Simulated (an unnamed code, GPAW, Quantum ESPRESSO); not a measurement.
# The (001) face of hcp Mg (6-atom slab): surface electronic structure, part 9 of 9

How far below the vacuum do the levels of the (001) face of hcp Mg (6-atom slab) lie, and where along the normal do they sit?

From the literature, measured:
- Work function, clean Mg(0001) work function: 3.84 eV (clean Mg surface, quoted literature value; literature value quoted for comparison; surface orientation of the measured sample not stated explicitly). Quoted in “O adsorption and incipient oxidation of the Mg(0001) surface”, 2003, arxiv:cond-mat/0307038.
- Relaxation, expansion of first interlayer distance relative to bulk spacing: 1.7 % (clean Mg(0001), quoted literature value; literature value quoted for comparison; temperature not stated). Quoted in “O adsorption and incipient oxidation of the Mg(0001) surface”, 2003, arxiv:cond-mat/0307038.

unnamed code, Quantum ESPRESSO 7.5 and GPAW 26.7.0; DFT, PBE, plane-wave PAW, default files, scalar-relativistic (the session's first sound run).

So far. Step 2 (The crystal that the slab is cut from): At the Fermi level the DOS is 0.78 states/eV a cell. Step 4 (Layer-resolved bands, DOS and potential): The largest force component on a free atom is 0.010 eV/Å, so the atoms are at rest for these settings too. At the Fermi level the DOS is 3.67 states/eV a cell.

## (11) GPAW with atomic orbitals (continued)

Level of this step: DFT, PBE, PAW datasets of GPAW, numerical atomic orbitals (LCAO), scalar-relativistic (GPAW).

Peaks of A(k,E) at the labelled points: for each region the eleven nearest the zero at most, each over 6 % of that point's highest, and the highest may be left out; weight and spread sum the levels within three half widths or 0.3 eV, so near peaks share levels. Peaks of the spectral function, the first 40 of 59 rows:

| point | weight on | E (eV) | A (1/eV) | weight near the peak | rms spread of levels (eV) |
| --- | --- | --- | --- | --- | --- |
| K | total | -0.46 | 7.592 | 6 | 0.176 |
| K | total | -0.14 | 7.634 | 6 | 0.176 |
| K | total | 0.42 | 6.191 | 3 | 0.066 |
| K | total | 1.4 | 2.743 | 1 | 0 |
| K | total | 1.94 | 4.747 | 2 | 0 |
| K | total | 2.52 | 3.132 | 3 | 0.173 |
| K | top | -0.12 | 0.88 | 0.462 | 0.156 |
| K | top | 0.42 | 1.686 | 0.861 | 0.064 |
| K | top | 1.38 | 0.704 | 0.275 | 0 |
| K | top | 1.94 | 0.883 | 0.364 | 0 |
| K | top | 2.52 | 0.655 | 0.581 | 0.178 |
| K | middle | -0.48 | 2.027 | 1.089 | 0.125 |
| K | middle | 0.44 | 0.983 | 0.512 | 0.07 |
| K | middle | 1.4 | 0.302 | 0.097 | 0 |
| K | middle | 1.94 | 0.651 | 0.272 | 0 |
| Γ | total | -6.8 | 2.449 | 2 | 0.201 |
| Γ | total | -6.42 | 2.518 | 2 | 0.201 |
| Γ | total | -5.76 | 2.352 | 1 | 0 |
| Γ | total | -4.9 | 2.263 | 1 | 0 |
| Γ | total | -3.76 | 2.219 | 1 | 0 |
| Γ | total | -2.38 | 2.201 | 1 | 0 |
| Γ | total | -1.2 | 2.194 | 1 | 0 |
| Γ | total | 0.56 | 2.171 | 1 | 0 |
| Γ | total | 2.12 | 2.174 | 1 | 0 |
| Γ | top | -6.78 | 0.144 | 0.183 | 0.17 |
| Γ | top | -6.4 | 0.34 | 0.183 | 0.17 |
| Γ | top | -5.76 | 0.515 | 0.226 | 0 |
| Γ | top | -4.9 | 0.533 | 0.239 | 0 |
| Γ | top | -3.76 | 0.448 | 0.201 | 0 |
| Γ | top | -2.38 | 0.468 | 0.212 | 0 |
| Γ | top | -1.2 | 0.498 | 0.227 | 0 |
| Γ | top | 0.56 | 0.519 | 0.239 | 0 |
| Γ | top | 2.12 | 0.609 | 0.281 | 0 |
| Γ | middle | -6.82 | 0.677 | 0.335 | 0.104 |
| Γ | middle | -5.76 | 0.564 | 0.255 | 0 |
| Γ | middle | -4.9 | 0.188 | 0.075 | 0 |
| Γ | middle | -3.76 | 0.457 | 0.21 | 0 |
| Γ | middle | -2.38 | 0.256 | 0.115 | 0 |
| Γ | middle | -1.2 | 0.265 | 0.12 | 0 |
| Γ | middle | 0.56 | 0.376 | 0.175 | 0 |

The planar mean, electrostatic potential oscillates, so the rows of the table below give means over windows of 2.61 Å about each position, cut where the curve ends. Its maxima inside the range that stand out by 2 % of the span (Å: eV): 7.8: 0.937, 10.4: 0.847, 13.0: 0.945, 15.6: 0.847, 18.2: 0.937. Its minima: 6.5: -10.1, 9.2: -9.99, 11.7: -10.1, 14.3: -10.1, 16.9: -9.99, 19.5: -10.1.

From the Fermi level. The planar mean, electrostatic potential by z; means over each step:

| z (Å) | planar mean, electrostatic potential (eV) |
| --- | --- |
| 1.30 | 3.74 |
| 3.92 | 3.42 |
| 6.53 | -3.51 |
| 9.14 | -3.52 |
| 11.75 | -3.54 |
| 14.36 | -3.55 |
| 16.97 | -3.52 |
| 19.58 | -3.48 |
| 22.19 | 3.47 |
| 24.80 | 3.74 |

The DOS has structure finer than the step of the table below, so its rows give means over 0.5 eV, whole bins alone (the curve runs from -8.1 to 2.5 eV). Peaks (eV: height): -2.10: 2.99, -1.20: 3.25, -0.80: 3.12, 0.00: 3.57, 1.10: 3.85, 1.50: 3.57, 2.00: 4.28.

DOS against E, zero at the Fermi level; means over each step:

E (eV), DOS (states/eV/cell) and a bar:
```
     -7.5       0.00 
     -7.0       0.07 #
     -6.5       0.50 ####
     -6.0       0.80 #######
     -5.5       1.04 #########
     -5.0       1.26 ###########
     -4.5       1.40 #############
     -4.0       1.79 ################
     -3.5       1.57 ##############
     -3.0       2.18 ####################
     -2.5       1.79 ################
     -2.0       2.44 ######################
     -1.5       2.42 ######################
     -1.0       2.87 ##########################
     -0.5       2.31 #####################
      0.0       2.93 ###########################
      0.5       2.15 ###################
      1.0       3.20 #############################
      1.5       3.10 ############################
      2.0       3.32 ##############################
```

Levels are drawn here with a half width of 0.15 eV, so heights of A(k,E) don't compare between steps with other widths.

## (12) Cross-check between programs

Same cell, functional and SCF mesh; potentials, basis and cutoffs are each program's own. Levels count from each run's own zero. The LCAO run uses a double-zeta polarised basis, which isn't converged: its levels can miss those of plane waves by tenths of an eV or more, filled ones included.

| quantity | unnamed code | QE | GPAW | GPAW LCAO |
| --- | --- | --- | --- | --- |
| work function, upper face (eV) | 3.72 | 3.71 | 3.72 | 3.74 |
| level at K (eV) | -0.46 | -0.46 | -0.46 | -0.47 |
| level at K (eV) | -0.12 | -0.12 | -0.12 | -0.15 |
| level at K (eV) | -0.10 | -0.10 | -0.10 | -0.09 |
| level at K (eV) | 0.41 | 0.41 | 0.41 | 0.40 |
| level at Γ (eV) | -2.35 | -2.35 | -2.35 | -2.39 |
| level at Γ (eV) | -1.15 | -1.15 | -1.15 | -1.20 |
| level at Γ (eV) | 0.55 | 0.55 | 0.55 | 0.55 |
| level at Γ (eV) | 1.99 | 1.99 | 1.99 | 2.12 |
| level at M (eV) | -1.00 | -1.00 | -1.00 | -1.05 |
| level at M (eV) | -0.04 | -0.04 | -0.04 | -0.02 |
| level at M (eV) | 0.04 | 0.04 | 0.04 | 0.07 |
| level at M (eV) | 0.96 | 0.96 | 0.97 | 1.01 |

## (13) What came out

```
work function : 3.72 eV
```

What this shows: The Fermi level of the (001) face of hcp Mg (6-atom slab) lies 3.72 eV below the vacuum. No level with weight over 0.3 between −3.0 and 2.7 eV at the labelled points has over 36 % of its weight in the top region and under 6 % in the middle, the test used here for a surface state; levels near these limits can still be surface states of a thicker slab. With PBEsol, the work function moves from 3.72 to 3.76 eV. The plane-wave programs agree on the work function, upper face to 0.01 eV. Over the 12 levels in this table, those of QE differ from the unnamed code's by 0.001 eV on average and 0.003 eV at most, matching each to the nearest level within 0.3 eV. Over the 12 levels in this table, those of GPAW differ from the unnamed code's by 0.001 eV on average and 0.003 eV at most, matching each to the nearest level within 0.3 eV. Over the 12 levels in this table, those of GPAW LCAO differ from the unnamed code's by 0.037 eV on average and 0.137 eV at most, matching each to the nearest level within 0.3 eV. Against experiment, the work function is 3.72 eV here and 3.84 eV measured (quoted in “O adsorption and incipient oxidation of the Mg(0001) surface”, 2003, arxiv:cond-mat/0307038), 0.12 eV lower in the calculation. Small or evenly spaced maxima in the DOS and spectra can be ripples of the k-mesh or the slab's few quantum-well levels. The slab's own atoms span 13.0 Å, so bulk bands appear as a few quantum-well levels, and states of the two faces can mix.

Wall times in the study that this comes from, which may hold more runs than are used here (Mg, 6 atoms), on shared hosts:

| program | run | level | k-mesh | cutoff | hardware | wall time |
| --- | --- | --- | --- | --- | --- | --- |
| unnamed code | SCF, states at listed k-points, fields at the nuclei and DOS | PBE | 12×12×1 | 420 eV | 4 threads of Arm Neoverse V1 | 6.9 s |

Each time is that of one step. Some steps read the files of earlier runs, which need not all be listed here.

[Logs are printed without paths, hosts, clocks, repeated set-up lines and the standing remarks that a program may print on its own settings, such as how far it seeks lower states.]

[Hosts, paths, dates, database ids (printed as entryN), source tags and the programs' standing remarks are cut or masked in the printed files.]

[Maps of the electrostatic potential energy from the unnamed code leave out the sawtooth potential of an applied field or a dipole correction, so their vacuum need not be flat; work functions include it.]
